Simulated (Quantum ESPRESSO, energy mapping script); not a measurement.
# MnS2 monolayer: exchange couplings from total energies

How strongly do the moments of MnS2 monolayer couple under PBE+U (4.6 eV), QE, GBRV? The plan is to run several orders and fit a Heisenberg model.

Main program and level: Quantum ESPRESSO 7.5; PBE with U = 4.6 eV on Mn d, ortho-atomic projectors; plane waves, U on orthogonalised atomic orbitals unless named otherwise, collinear spin, no spin–orbit coupling.

Report form: the programs' logs are mostly left out.

### Step 1. Starting point

The cell holds 3 atoms: 1 Mn and 2 S. Its edges and angles: a = 3.362 Å, b = 3.362 Å, c = 17.614 Å, α = 90.0°, β = 90.0°, γ = 120.0°. It derives from MnS2. one layer cut from the bulk crystal, unrelaxed, 15 A of vacuum. Vacuum lies along c.

The cell comes from a database of computed structures, and need not be the one that the compound takes in experiment.

The U corrects the self-interaction that lets semilocal functionals spread d and f electrons too far. Its value here is typed, not computed. These runs use Quantum ESPRESSO.

### Step 2. A first run with parallel moments

One run in the crystal's own cell, under PBE with U = 3.4 eV on Mn d, ortho-atomic projectors, Quantum ESPRESSO with GBRV potentials, shows which elements keep a moment. Transition or f elements with 0.3 μB or more enter the spin model; moments induced on other atoms do not.

pw.in reads:

```
&control
  calculation = 'scf'
  prefix = 'pw'
  outdir = './tmp/'
  pseudo_dir = './pseudo/'
  verbosity = 'low'
/
&system
  ibrav = 0
  nat = 3
  ntyp = 2
  ecutwfc = 45
  ecutrho = 360
  nbnd = 24
  occupations = 'smearing'
  smearing = 'fd'
  degauss = 0.00367493
  nspin = 2
  starting_magnetization(1) = 0.3000
/
&electrons
  conv_thr = 7.5e-09
  electron_maxstep = 120
  mixing_beta = 0.3
  mixing_mode = 'plain'
/
ATOMIC_SPECIES
  Mn 54.9380 Mn.upf
  S 32.0600 S.upf
CELL_PARAMETERS angstrom
  3.36215786 0.00000000 0.00000000
  -1.68107893 2.91171412 0.00000000
  0.00000000 0.00000000 17.61412800
ATOMIC_POSITIONS crystal
  Mn 0.00000000 0.00000000 0.50000000
  S 0.33333333 0.66666667 0.57420500
  S 0.66666667 0.33333333 0.42579500
K_POINTS automatic
  8 8 1 0 0 0
HUBBARD {ortho-atomic}
U Mn-3d 3.4
```

On the command line:

```console
$ OMP_NUM_THREADS=1 mpirun -n 4 pw.x -nk 4 -in pw.in > pw.out
```

Elapsed: 53 s, on 4 MPI ranks of Intel Xeon Platinum 8223CL at 3.00GHz (Skylake/Cascade Lake), shared host; peak memory 0.98 GiB; 3.5 min of CPU time.

Spin moment in the sphere by atom:

```csv
atom,spin moment in the sphere (μB)
Mn1,3.34
S2,-0.22
S3,-0.22
```

The run ends ferromagnetic; Mn carries the moments.

### Step 3. Order 1: parallel, cell A of 6 atoms

The parallel order is the zero of energy for this cell and mesh.

The potential files are GBRV's for PBE; pw.x takes the functional from them.

pw.in reads:

```
&control
  calculation = 'scf'
  prefix = 'pw'
  outdir = './tmp/'
  pseudo_dir = './pseudo/'
  verbosity = 'low'
/
&system
  ibrav = 0
  nat = 6
  ntyp = 2
  ecutwfc = 45
  ecutrho = 360
  nbnd = 44
  occupations = 'smearing'
  smearing = 'fd'
  degauss = 0.00367493
  nspin = 2
  starting_magnetization(1) = 0.3000
/
&electrons
  conv_thr = 1.5e-08
  electron_maxstep = 120
  mixing_beta = 0.3
  mixing_mode = 'plain'
/
ATOMIC_SPECIES
  Mn 54.9380 Mn.upf
  S 32.0600 S.upf
CELL_PARAMETERS angstrom
  3.36215786 0.00000000 0.00000000
  -3.36215786 5.82342824 0.00000000
  0.00000000 0.00000000 17.61412800
ATOMIC_POSITIONS crystal
  Mn 0.00000000 0.00000000 0.50000000
  Mn 0.00000000 0.50000000 0.50000000
  S 0.33333333 0.33333333 0.57420500
  S 0.33333333 0.83333333 0.57420500
  S 0.66666667 0.16666667 0.42579500
  S 0.66666667 0.66666667 0.42579500
K_POINTS automatic
  8 4 1 0 0 0
HUBBARD {ortho-atomic}
U Mn-3d 4.6
```

Wall time 3.6 min (4 MPI ranks); peak memory 2 GiB; 14 min of CPU time.

Spin moment in the sphere by atom:

```csv
atom,spin moment in the sphere (μB)
Mn1,3.52
Mn2,3.52
S3,-0.29
S4,-0.29
S5,-0.29
S6,-0.29
```

The run ends ferromagnetic.

### Step 4. Run 2 (compensated +−; cell A, 6 atoms)

This order reverses 4 of the 6 neighbours at 3.36 Å and 4 of the 6 neighbours at 5.82 Å, counted for an average magnetic atom.

pw.in: that of step 3 with these lines changed.

```diff
@@ -10,6 +10,6 @@
   nat = 6
-  ntyp = 2
+  ntyp = 3
   ecutwfc = 45
   ecutrho = 360
-  nbnd = 44
+  nbnd = 39
   occupations = 'smearing'
@@ -19,2 +19,3 @@
   starting_magnetization(1) = 0.3000
+  starting_magnetization(2) = -0.3000
 /
@@ -27,3 +28,4 @@
 ATOMIC_SPECIES
-  Mn 54.9380 Mn.upf
+  Mn1 54.9380 Mn.upf
+  Mn2 54.9380 Mn.upf
   S 32.0600 S.upf
@@ -34,4 +36,4 @@
 ATOMIC_POSITIONS crystal
-  Mn 0.00000000 0.00000000 0.50000000
-  Mn 0.00000000 0.50000000 0.50000000
+  Mn1 0.00000000 0.00000000 0.50000000
+  Mn2 0.00000000 0.50000000 0.50000000
   S 0.33333333 0.33333333 0.57420500
@@ -43,2 +45,3 @@
 HUBBARD {ortho-atomic}
-U Mn-3d 4.6
+U Mn1-3d 4.6
+U Mn2-3d 4.6
```

It took 4.5 min on 4 MPI ranks; peak memory 2 GiB.

Spin moment in the sphere by atom:

```csv
atom,spin moment in the sphere (μB)
Mn1,3.43
Mn2,-3.43
S3,0.09
S4,-0.09
S5,-0.09
S6,0.09
```

The run ends antiferromagnetic, 100.20 meV a magnetic atom above the parallel order of its cell (energies taken at zero occupation width, not the printed F).

### Step 5. Run 3 (parallel; cell B, 9 atoms)

The parallel order again, as the reference for this cell.

pw.in reads:

```
&control
  calculation = 'scf'
  prefix = 'pw'
  outdir = './tmp/'
  pseudo_dir = './pseudo/'
  verbosity = 'low'
/
&system
  ibrav = 0
  nat = 9
  ntyp = 2
  ecutwfc = 45
  ecutrho = 360
  nbnd = 64
  occupations = 'smearing'
  smearing = 'fd'
  degauss = 0.00367493
  nspin = 2
  starting_magnetization(1) = 0.3000
/
&electrons
  conv_thr = 2.2e-08
  electron_maxstep = 120
  mixing_beta = 0.3
  mixing_mode = 'plain'
/
ATOMIC_SPECIES
  Mn 54.9380 Mn.upf
  S 32.0600 S.upf
CELL_PARAMETERS angstrom
  0.00000000 5.82342824 0.00000000
  -5.04323679 8.73514236 0.00000000
  0.00000000 0.00000000 17.61412800
ATOMIC_POSITIONS crystal
  Mn 0.00000000 0.00000000 0.50000000
  Mn 0.00000000 0.33333333 0.50000000
  Mn 0.00000000 0.66666667 0.50000000
  S 0.33333333 0.00000000 0.57420500
  S 0.33333333 0.33333333 0.57420500
  S 0.33333333 0.66666667 0.57420500
  S 0.66666667 0.66666667 0.42579500
  S 0.66666667 0.00000000 0.42579500
  S 0.66666667 0.33333333 0.42579500
K_POINTS automatic
  8 8 1 0 0 0
HUBBARD {ortho-atomic}
U Mn-3d 4.6
```

It took 9 min on 4 MPI ranks; peak memory 3.4 GiB.

The run ends ferromagnetic. For each magnetic atom its energy differs from the parallel run of the first cell by 1.60 meV, an error that one common reference would have brought in.

### Step 6. Uncompensated ++− start in cell B (9 atoms)

This order reverses 4 of the 6 neighbours at 3.36 Å and 0 of the 6 neighbours at 5.82 Å, counted for an average magnetic atom.

pw.in: that of step 5 with these lines changed.

```diff
@@ -10,6 +10,6 @@
   nat = 9
-  ntyp = 2
+  ntyp = 3
   ecutwfc = 45
   ecutrho = 360
-  nbnd = 64
+  nbnd = 59
   occupations = 'smearing'
@@ -19,2 +19,3 @@
   starting_magnetization(1) = 0.3000
+  starting_magnetization(2) = -0.3000
 /
@@ -27,3 +28,4 @@
 ATOMIC_SPECIES
-  Mn 54.9380 Mn.upf
+  Mn1 54.9380 Mn.upf
+  Mn2 54.9380 Mn.upf
   S 32.0600 S.upf
@@ -34,5 +36,5 @@
 ATOMIC_POSITIONS crystal
-  Mn 0.00000000 0.00000000 0.50000000
-  Mn 0.00000000 0.33333333 0.50000000
-  Mn 0.00000000 0.66666667 0.50000000
+  Mn1 0.00000000 0.00000000 0.50000000
+  Mn1 0.00000000 0.33333333 0.50000000
+  Mn2 0.00000000 0.66666667 0.50000000
   S 0.33333333 0.00000000 0.57420500
@@ -46,2 +48,3 @@
 HUBBARD {ortho-atomic}
-U Mn-3d 4.6
+U Mn1-3d 4.6
+U Mn2-3d 4.6
```

Wall time 9 min (4 MPI ranks); peak memory 3.5 GiB.

The run ends ferrimagnetic, 76.34 meV a magnetic atom above the parallel order of its cell (energies taken at zero occupation width, not the printed F).

### Step 7. Run 5 (parallel; cell C, 9 atoms)

This run holds the same structure in another cell (a 5.823 → 3.362 Å, γ 30.0 → 120.0°).

pw.in reads:

```
&control
  calculation = 'scf'
  prefix = 'pw'
  outdir = './tmp/'
  pseudo_dir = './pseudo/'
  verbosity = 'low'
/
&system
  ibrav = 0
  nat = 9
  ntyp = 2
  ecutwfc = 45
  ecutrho = 360
  nbnd = 64
  occupations = 'smearing'
  smearing = 'fd'
  degauss = 0.00367493
  nspin = 2
  starting_magnetization(1) = 0.3000
/
&electrons
  conv_thr = 2.2e-08
  electron_maxstep = 120
  mixing_beta = 0.3
  mixing_mode = 'plain'
/
ATOMIC_SPECIES
  Mn 54.9380 Mn.upf
  S 32.0600 S.upf
CELL_PARAMETERS angstrom
  3.36215786 0.00000000 0.00000000
  -5.04323679 8.73514236 0.00000000
  0.00000000 0.00000000 17.61412800
ATOMIC_POSITIONS crystal
  Mn 0.00000000 0.00000000 0.50000000
  Mn 0.00000000 0.33333333 0.50000000
  Mn 0.00000000 0.66666667 0.50000000
  S 0.33333333 0.22222222 0.57420500
  S 0.33333333 0.55555556 0.57420500
  S 0.33333333 0.88888889 0.57420500
  S 0.66666667 0.11111111 0.42579500
  S 0.66666667 0.44444444 0.42579500
  S 0.66666667 0.77777778 0.42579500
K_POINTS automatic
  9 3 1 0 0 0
HUBBARD {ortho-atomic}
U Mn-3d 4.6
```

Run time: 6.2 min. Hardware: 4 MPI ranks; peak memory 3 GiB.

The run ends ferromagnetic. For each magnetic atom its energy differs from the parallel run of the first cell by 2.96 meV, an error that one common reference would have brought in.

### Step 8. Run 6 (uncompensated ++−; cell C, 9 atoms)

This order reverses 2.67 of the 6 neighbours at 3.36 Å and 4 of the 6 neighbours at 5.82 Å, counted for an average magnetic atom.

pw.in: that of step 7 with these lines changed.

```diff
@@ -10,6 +10,6 @@
   nat = 9
-  ntyp = 2
+  ntyp = 3
   ecutwfc = 45
   ecutrho = 360
-  nbnd = 64
+  nbnd = 59
   occupations = 'smearing'
@@ -19,2 +19,3 @@
   starting_magnetization(1) = 0.3000
+  starting_magnetization(2) = -0.3000
 /
@@ -27,3 +28,4 @@
 ATOMIC_SPECIES
-  Mn 54.9380 Mn.upf
+  Mn1 54.9380 Mn.upf
+  Mn2 54.9380 Mn.upf
   S 32.0600 S.upf
@@ -34,5 +36,5 @@
 ATOMIC_POSITIONS crystal
-  Mn 0.00000000 0.00000000 0.50000000
-  Mn 0.00000000 0.33333333 0.50000000
-  Mn 0.00000000 0.66666667 0.50000000
+  Mn1 0.00000000 0.00000000 0.50000000
+  Mn1 0.00000000 0.33333333 0.50000000
+  Mn2 0.00000000 0.66666667 0.50000000
   S 0.33333333 0.22222222 0.57420500
@@ -46,2 +48,3 @@
 HUBBARD {ortho-atomic}
-U Mn-3d 4.6
+U Mn1-3d 4.6
+U Mn2-3d 4.6
```

Wall time 7.4 min (4 MPI ranks); peak memory 2.9 GiB; 30 min of CPU time.

The run ends ferrimagnetic, 58.25 meV a magnetic atom above the parallel order of its cell (energies taken at zero occupation width, not the printed F).

### Step 9. Mapping onto a Heisenberg model

Each energy difference is a sum of couplings weighted by the pairs that the order reverses. A few near shells are fitted to the differences by least squares. Energies are those extrapolated to zero occupation width, not the free energies F.

The orders that converged (zero: parallel moments in the same cell):

```csv
order,atoms,energy (meV a magnetic atom),moments (μB),moments kept as typed,"opposed neighbours at 3.36, 5.82 Å"
parallel in cell A,6,0.00,3.52,yes,"0, 0"
compensated +− in cell A,6,100.20,3.43,yes,"4, 4"
parallel in cell B,9,0.00,3.51,yes,"0, 0"
uncompensated ++− in cell B,9,76.34,3.38 to 3.45,yes,"4, 0"
parallel in cell C,9,0.00,3.51,yes,"0, 0"
uncompensated ++− in cell C,9,58.25,3.42 to 3.46,yes,"2.67, 4"
```

Couplings from the energies, with E = −Σ J e·e over ordered pairs:

```csv
pair,distance (Å),neighbours,J (meV)
Mn–Mn,3.36,6,9.87
Mn–Mn,5.82,6,1.68
```

Adding the shell at 6.72 Å gives 12, 0.92 and -2.1 meV, an exact solve that tests nothing.

The script's first fit took in one more shell; these couplings were computed anew from the same energies.

Limits of this fit: some orders are gapless and others have a gap.

### Step 10. What came out

* lowest order tried: parallel
* largest fitted value, Mn–Mn at 3.36 Å: 9.87 meV

In words: Of the orders tried, MnS2 monolayer prefers parallel moments under PBE+U (4.6 eV), QE, GBRV. The largest fitted coupling is the Mn–Mn pair at 3.36 Å, ferromagnetic at 9.9 meV, across a ligand at about 92°. The orders also reverse pairs at 6.72 Å, which are not fitted, so the fitted values hold their part too. With 3 differences for 2 couplings the fit misses by 7.8 meV at most, which is not small: farther shells, terms beyond the Heisenberg form or the mesh can cause that. Taking in the shell at 6.72 Å as well gives 12, 0.92 and -2.1 meV. The shorter fit, which has an equation to spare, is the one used. In the fitted orders moments change by up to 3.7 % against the parallel run of the same cell, so their size stays put. The fit is in doubt: some orders are gapless and others have a gap. The couplings are then rough, the small ones most of all.

[Logs and program files are shortened in this print: banners, set-up blocks, solver, clock and traceback lines can be left out without a mark of their own.]

[Logs are printed without paths, hosts, clocks, repeated set-up lines and the standing remarks that a program may print on its own settings, such as how far it seeks lower states.]

[Hosts, paths, dates, database ids (printed as entryN), source tags and the programs' standing remarks are cut or masked in the printed files.]

[Where a cell is said to come from a database of computed structures, the database is the Materials Project.]
